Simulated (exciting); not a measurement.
# CaCl2 (Hydrophilite): the Cl L₂,₃ edge from the Bethe–Salpeter equation, part 3 of 3

Wanted: the near-edge spectrum and the bound core excitons at the Cl L₂,₃ edge of CaCl2 (Hydrophilite).

exciting sodium; X-ray absorption, core-level Bethe-Salpeter equation, exchange and statically screened direct term, Tamm-Dancoff, all-electron LAPW+lo LDA.

So far. Step 6 (Exchange alone): Maxima (height): 9.9 eV (0.72), 11.7 eV (0.90), 13.4 eV (0.81), 15.7 eV (0.89) and 18.0 eV (0.80); 1 lower ones aren't listed. The spectrum differs from the independent-particle run by 4 % r.m.s. Step 7 (Direct term alone): Maxima (height): 2.1 eV (0.52), 3.7 eV (0.84), 7.9 eV (1.00), 11.8 eV (0.60) and 13.3 eV (0.57); 2 lower ones aren't listed. The spectrum differs from the singlet run by 5 % r.m.s.

The database entry behind the starting cell differs from later determinations by our own check (axes up to 0.7 % off later determinations), so it need not match the best structure at ambient conditions.

## Step 9: A changed run

In this try the input is made faulty on purpose, to show what that does.

File input.xml:

```
<input>
  <title>CaCl2</title>
  <structure speciespath="." autormt="false" epslat="1.0e-5">
    <crystal>
      <basevect>11.7918910155 0.0000000000 0.0000000000</basevect>
      <basevect>0.0000000000 12.1509389791 0.0000000000</basevect>
      <basevect>0.0000000000 0.0000000000 7.9368497220</basevect>
    </crystal>
    <species speciesfile="Ca.xml" rmt="2.464">
      <atom coord="0.5000000000 0.5000000000 0.5000000000"/>
      <atom coord="0.0000000000 0.0000000000 0.0000000000"/>
    </species>
    <species speciesfile="Cl.xml" rmt="2.300">
      <atom coord="0.2250000000 0.8250000000 0.5000000000"/>
      <atom coord="0.7750000000 0.1750000000 0.5000000000"/>
      <atom coord="0.7250000000 0.6750000000 0.0000000000"/>
      <atom coord="0.2750000000 0.3250000000 0.0000000000"/>
    </species>
  </structure>
  <groundstate do="skip" xctype="LDA_PW" ngridk="3 2 4" rgkmax="7" gmaxvr="14" nempty="8" swidth="0.001" maxscl="100" epsengy="1e-5"/>
  <xs xstype="BSE" ngridk="2 2 3" ngridq="2 2 3" vkloff="0.097 0.273 0.493" rgkmax="7" nempty="69" gqmax="3" lmaxapwwf="5" lmaxemat="3" broad="0.01654" tevout="true">
    <energywindow intv="6.438 8.117" points="456"/>
    <screening screentype="full" nempty="8"/>
    <BSE xas="true" xasspecies="2" xasatom="1" xasedge="L23" bsetype="singlet" nstlxas="1 65"/>
    <qpointset>
      <qpoint>0 0 0</qpoint>
    </qpointset>
    <plan>
      <doonly task="scrgeneigvec"/>
      <doonly task="scrwritepmat"/>
      <doonly task="screen"/>
      <doonly task="scrcoulint"/>
    </plan>
  </xs>
</input>
```

File input.xml for the last start (plan only):

```
  <plan>
    <doonly task="bse"/>
  </plan>
```

Run with:

```bash
> OMP_NUM_THREADS=1 mpirun -n 2 exciting
> OMP_NUM_THREADS=2 exciting
```

Numbers of over 12 decimals in the logs are rounded to 6 here.

Output:

```text
| EXCITING SODIUM started for task scrgeneigvec ( 401)                         =
One-shot GS runs for BSE calculations
One-shot GS runs for k+qmt/2 grids
Info(xsgeneigvec): Generating eigenvectors for Q-point      1
Using screening GS parameters.
Info(xsgeneigvec): Generation of eigenvectors finished
| EXCITING SODIUM started for task scrwritepmat ( 420)                         =
Info(writepmatxs): Momentum matrix elements finished
Info(scrwritepmat): Momentum matrix elements for screening finished
| EXCITING SODIUM started for task screen ( 430)                               =
[...]
Info(setup_bse_block): Setting up RR part of hamiltonian
Info(setup_bse_block): Singlet spin state
Info(bse): Diagonalizing RR Hamiltonian (TDA)
Info(bse): Invoking Lapack routine ZHEEVR
      4680 eigen solutions found in the interval:
         i1=       1 i2=    4680
Info(bse): Writing excition energies and oscillator strengths to text file.
Info(makespectrum_dist): Making spectrum using formula for coupling with time reversed AR basis.
Info(makespectrum_dist): Using formalism for vanishing momentum transfer.
Info(writederived): Writing quantities derived from the macroscopic dielectric function.
Info(bselauncher): Spectrum finished for iqmt=  1
Info(bselauncher): All done for BSE type singlet
```

Elapsed: 5.9 min, on 2 MPI ranks of Arm Neoverse V2, shared host.

The input has a fault: far too few empty states in the screening. Against the singlet run the r.m.s. difference is 62 %. Moving the earlier curve by -5.7 eV leaves 28 %. The highest maximum lies at 2.6 eV (1.10), against 8.0 eV (1.00). The first bright state moves from -1.53 to -2.76 eV. Too few states underscreen, so the attraction is too strong.

| E (eV) | first run | this run |
| --- | --- | --- |
| -7.0 | 0.01 | 0.03 |
| -6.0 | 0.02 | 0.04 |
| -5.0 | 0.02 | 0.06 |
| -4.0 | 0.03 | 0.13 |
| -3.0 | 0.05 | 0.56 |
| -2.0 | 0.16 | 0.84 |
| -1.0 | 0.38 | 0.87 |
| 0.0 | 0.35 | 0.77 |
| 1.0 | 0.35 | 1.00 |
| 2.0 | 0.48 | 0.93 |
| 3.0 | 0.57 | 0.98 |
| 4.0 | 0.76 | 0.75 |
| 5.0 | 0.73 | 0.71 |
| 6.0 | 0.82 | 0.66 |
| 7.0 | 0.88 | 0.65 |
| 8.0 | 1.00 | 0.52 |
| 9.0 | 0.83 | 0.45 |
| 10.0 | 0.74 | 0.36 |
| 11.0 | 0.57 | 0.36 |
| 12.0 | 0.61 | 0.36 |
| 13.0 | 0.58 | 0.35 |
| 14.0 | 0.56 | 0.31 |
| 15.0 | 0.49 | 0.26 |
| 16.0 | 0.44 | 0.27 |
| 17.0 | 0.44 | 0.25 |
| 18.0 | 0.42 | 0.23 |

## Step 10: Ground state with other settings

In this try the input is made faulty on purpose, to show what that does.

File input.xml:

```
<input>
  <title>CaCl2</title>
  <structure speciespath="." autormt="false" epslat="1.0e-5">
    <crystal>
      <basevect>11.7918910155 0.0000000000 0.0000000000</basevect>
      <basevect>0.0000000000 12.1509389791 0.0000000000</basevect>
      <basevect>0.0000000000 0.0000000000 7.9368497220</basevect>
    </crystal>
    <species speciesfile="Ca.xml" rmt="2.464">
      <atom coord="0.5000000000 0.5000000000 0.5000000000"/>
      <atom coord="0.0000000000 0.0000000000 0.0000000000"/>
    </species>
    <species speciesfile="Cl.xml" rmt="2.300">
      <atom coord="0.2250000000 0.8250000000 0.5000000000"/>
      <atom coord="0.7750000000 0.1750000000 0.5000000000"/>
      <atom coord="0.7250000000 0.6750000000 0.0000000000"/>
      <atom coord="0.2750000000 0.3250000000 0.0000000000"/>
    </species>
  </structure>
  <groundstate do="fromscratch" xctype="LDA_PW" ngridk="3 2 4" rgkmax="3.5" gmaxvr="14" nempty="8" swidth="0.001" maxscl="100" epsengy="1e-5"/>
</input>
```

File SPECIES.xml, added lines:

```
<lo l="L">  <!-- L = 0, 1, 2 -->
  <wf matchingOrder="0" trialEnergy="0.1500" searchE="false"/>
  <wf matchingOrder="1" trialEnergy="0.1500" searchE="false"/>
  <wf matchingOrder="0" trialEnergy="0.9000" searchE="false"/>
</lo>
```

Run with:

```bash
> OMP_NUM_THREADS=1 mpirun -n 2 exciting
```

Output:

```text
EXCITING SODIUM started
********************************************************************************
* Ground-state run starting from atomic densities                              *
********************************************************************************
+ Starting initialization                                                      +
[... lattice and species ...]
 Spin treatment                             :    spin-unpolarised
 Number of Bravais lattice symmetries       :       8
[...]
+ Self-consistent loop stopped                                                 +
 STATE.OUT is written
********************************************************************************
* Groundstate module stopped                                                   *
********************************************************************************
 Total time spent (seconds)                 :        22.82
- CAUTION! Warnings have been written in file WARNING.OUT !                    -
| EXCITING SODIUM stopped                                                      =
[key lines of the parts left out:]
Total energy                               :     -3197.46934392
Fermi energy                               :         0.03641169
```

Elapsed: 24 s, on 2 MPI ranks.

Against the second ground state the total energy moves by 6433 meV an atom and the gap by -0.20 eV.

## Step 11: Another input

Changes to input.xml since step 10:

```diff
@@ -19,3 +19,19 @@
   </structure>
-  <groundstate do="fromscratch" xctype="LDA_PW" ngridk="3 2 4" rgkmax="3.5" gmaxvr="14" nempty="8" swidth="0.001" maxscl="100" epsengy="1e-5"/>
+  <groundstate do="skip" xctype="LDA_PW" ngridk="3 2 4" rgkmax="3.5" gmaxvr="14" nempty="8" swidth="0.001" maxscl="100" epsengy="1e-5"/>
+  <xs xstype="BSE" ngridk="2 2 3" ngridq="2 2 3" vkloff="0.097 0.273 0.493" rgkmax="3.5" nempty="69" gqmax="3" lmaxapwwf="5" lmaxemat="3" broad="0.01654" tevout="true">
+    <energywindow intv="6.502 8.181" points="456"/>
+    <screening screentype="full" nempty="105"/>
+    <BSE xas="true" xasspecies="2" xasatom="1" xasedge="L23" bsetype="singlet" nstlxas="1 65"/>
+    <qpointset>
+      <qpoint>0 0 0</qpoint>
+    </qpointset>
+    <plan>
+      <doonly task="xsgeneigvec"/>
+      <doonly task="writepmatxs"/>
+      <doonly task="scrgeneigvec"/>
+      <doonly task="scrwritepmat"/>
+      <doonly task="screen"/>
+      <doonly task="scrcoulint"/>
+    </plan>
+  </xs>
 </input>
```

Run with:

```bash
> OMP_NUM_THREADS=1 mpirun -n 2 exciting
```

Output:

```text
| EXCITING SODIUM started for task xsgeneigvec ( 301)                          =
One-shot GS runs for BSE calculations
One-shot GS runs for k+qmt/2 grids
Info(xsgeneigvec): Generating eigenvectors for Q-point      1
Info(xsgeneigvec): Generation of eigenvectors finished
| EXCITING SODIUM started for task writepmatxs ( 320)                          =
Info(writepmatxs): Momentum matrix elements finished
| EXCITING SODIUM started for task scrgeneigvec ( 401)                         =
One-shot GS runs for BSE calculations
One-shot GS runs for k+qmt/2 grids
Info(xsgeneigvec): Generating eigenvectors for Q-point      1
Using screening GS parameters.
Info(xsgeneigvec): Generation of eigenvectors finished
| EXCITING SODIUM started for task scrwritepmat ( 420)                         =
Info(writepmatxs): Momentum matrix elements finished
Info(scrwritepmat): Momentum matrix elements for screening finished
| EXCITING SODIUM started for task screen ( 430)                               =
Info(screenlauncher): Calculating screening for unshifted q-grid.
Info(screenlauncher): Number of q points:       8
Info(screenlauncher): lowest (partially)  unoccupied state:     25
Info(screenlauncher): highest (partially) occupied state  :     24
Info(screenlauncher): number of occupied states considered:   24
Info(screenlauncher): number of unoccupied states considered:  106
Info(screenlauncher): Starting loop over q-points
Info(screenlauncher): Screening for unshifted q-grid finished
Info(screenlauncher): Screening finished
| EXCITING SODIUM started for task scrcoulint ( 440)                           =
Info(scrcoulintlauncher): Setting up screened Coulomb interaction matrix W.
Info(scrcoulintlauncher): Using momentum transfer vectors from list :   1 to  1
Info(scrcoulintlauncher): Calculating screened Coulomb interaction matrix W
Info(scrcoulintlauncher): Momentum transfer list index: iqmt=  1
Info(scrcoulintlauncher): Momentum transfer: vqmtl=   0.000   0.000   0.000
Info(scrcoulintlauncher): Calculating RR block of W
Info(scrcoulint): Inspecting occupations...
Info(setranges_modxs): Number of non-reduced k-points:       12
Info(setranges_modxs): Number of states considered:       94
Info(setranges_modxs): Number of (partially) occupied states:       10
Info(setranges_modxs): Highest (partially) occupied states:       24
Info(setranges_modxs): Number of (partially) unoccupied states:       70
Info(setranges_modxs): Lowest (partially) unoccupied states:       25
Info(scrcoulint): Selecting transitions...
Info(select_transitions): Inspecting transitions in the  band interval:
  lowest occupied state:   5
  highest occupied state:  10
  lowest unoccupied state:  25
  highest unoccupied state:  89
  Opening gap with a scissor of:      0.000/H      0.000/eV
Info(select_transitions): Number of participating transitions:    4680
Info(scrcoulint): Size of file SCCLI will be about     0.176784 GB
Info(scrcoulint): Using q-grid
Info(scrcoulint): Number of reduced q-points:      8
Info(scrcoulint): Number of non-reduced q-points:     12
    1.521739130    
Warning(init2/xs): input%xs%gqmax >= gkmax:    3.000000000       1.521739130    
Warning(init2/xs): input%xs%gqmax >= gkmax:    3.000000000       1.521739130    
Warning(init2/xs): input%xs%gqmax >= gkmax:    3.000000000       1.521739130    
Warning(init2/xs): input%xs%gqmax >= gkmax:    3.000000000       1.521739130    
Warning(init2/xs): input%xs%gqmax >= gkmax:    3.000000000       1.521739130    
Warning(init2/xs): input%xs%gqmax >= gkmax:    3.000000000       1.521739130    
mkdir: cannot create directory ‘EMATRAD’: File exists
Warning(init2offs/xs): input%xs%gqmax >= gkmax:    3.000000000       1.521739130    
Warning(init2offs/xs): input%xs%gqmax >= gkmax:    3.000000000       1.521739130    
Warning(init2offs/xs): input%xs%gqmax >= gkmax:    3.000000000       1.521739130    
Warning(init2offs/xs): input%xs%gqmax >= gkmax:    3.000000000       1.521739130
```

Elapsed: 4.2 min, on 2 MPI ranks.

The run was cut off at its time limit.

What this input changed: basis cutoff rgkmax from 7 to 3.5.

## Step 12: The levels of theory side by side

| level | curve passes 0.15 (eV) | highest maximum (eV) | its height |
| --- | --- | --- | --- |
| IP | 1.8 | 11.6 | 0.93 |
| RPA | 1.9 | 11.7 | 0.90 |
| direct only | -2.1 | 7.9 | 1.00 |
| singlet | -2.0 | 8.0 | 1.00 |

| E (eV) | IP | RPA | direct only | singlet |
| --- | --- | --- | --- | --- |
| -5.0 | 0.01 | 0.01 | 0.02 | 0.02 |
| -4.0 | 0.01 | 0.01 | 0.03 | 0.03 |
| -3.0 | 0.01 | 0.01 | 0.06 | 0.05 |
| -2.0 | 0.01 | 0.01 | 0.18 | 0.16 |
| -1.0 | 0.02 | 0.02 | 0.40 | 0.38 |
| 0.0 | 0.05 | 0.04 | 0.38 | 0.35 |
| 1.0 | 0.12 | 0.11 | 0.37 | 0.35 |
| 2.0 | 0.16 | 0.15 | 0.51 | 0.48 |
| 3.0 | 0.18 | 0.17 | 0.63 | 0.57 |
| 4.0 | 0.19 | 0.17 | 0.80 | 0.76 |
| 5.0 | 0.25 | 0.23 | 0.77 | 0.73 |
| 6.0 | 0.32 | 0.30 | 0.85 | 0.82 |
| 7.0 | 0.35 | 0.33 | 0.90 | 0.88 |
| 8.0 | 0.45 | 0.42 | 1.00 | 1.00 |
| 9.0 | 0.53 | 0.48 | 0.80 | 0.83 |
| 10.0 | 0.77 | 0.71 | 0.71 | 0.74 |
| 11.0 | 0.88 | 0.83 | 0.55 | 0.57 |
| 12.0 | 0.86 | 0.84 | 0.59 | 0.61 |
| 13.0 | 0.82 | 0.80 | 0.56 | 0.58 |
| 14.0 | 0.79 | 0.78 | 0.54 | 0.56 |
| 15.0 | 0.81 | 0.80 | 0.46 | 0.49 |
| 16.0 | 0.86 | 0.88 | 0.42 | 0.44 |
| 17.0 | 0.74 | 0.75 | 0.42 | 0.44 |
| 18.0 | 0.77 | 0.80 | 0.40 | 0.42 |

## Step 13: Outcome

```yaml
absorber_and_edge: Cl L₂,₃, atom 3
surroundings: nearest neighbours 1 Ca at 2.70 Å and 2 Ca at 2.77 Å (site symmetry m)
first_bright_state: -1.53 eV from the Kohn–Sham onset, on this mesh
highest_maximum: 8.0 eV
cost_of_the_bse_run: 40 min on 2 MPI ranks of Arm Neoverse V2, shared host; the last task ran on as many threads
```

What this shows: Is a core exciton bound? Yes on this mesh: the first bright state (over 5 % of the brightest) lies at -1.53 eV from the Kohn–Sham onset and at -1.87 eV from the lowest bare transition of its own mesh. Changing the half width (eV) from 0.45 to 1.35 alters the spectrum by 12 % r.m.s. Exchange alone changes the independent-particle spectrum by 4 % r.m.s. Leaving exchange out of the full kernel changes the spectrum by 5 % r.m.s. Binding energies aren't converged on 12 k points, and fine structure above the first lines is partly noise of the mesh. Exchange and the short-range direct term aren't converged in the kernel cutoff. The zero comes from the unshifted 3×2×4 ground-state mesh; it is exact only where the band minimum lies on that mesh. The conduction states carry no spin here, so the exchange coupling to the spinor core hole is only partly held. The Kohn–Sham onset, 187 eV, is no photon energy: the scale needs a rigid shift. No quasiparticle correction widens the gap or stretches the bands. Vibrations and energy-dependent lifetimes are left out. The structure is a published determination, not relaxed.

[Banner, clock and machine lines of the logs are left out without a mark of their own.]

[Logs are printed without paths, hosts, clocks, repeated set-up lines and the standing remarks that a program may print on its own settings, such as how far it seeks lower states.]

[Hosts, paths, dates, database ids (printed as entryN), source tags and the programs' standing remarks are cut or masked in the printed files.]
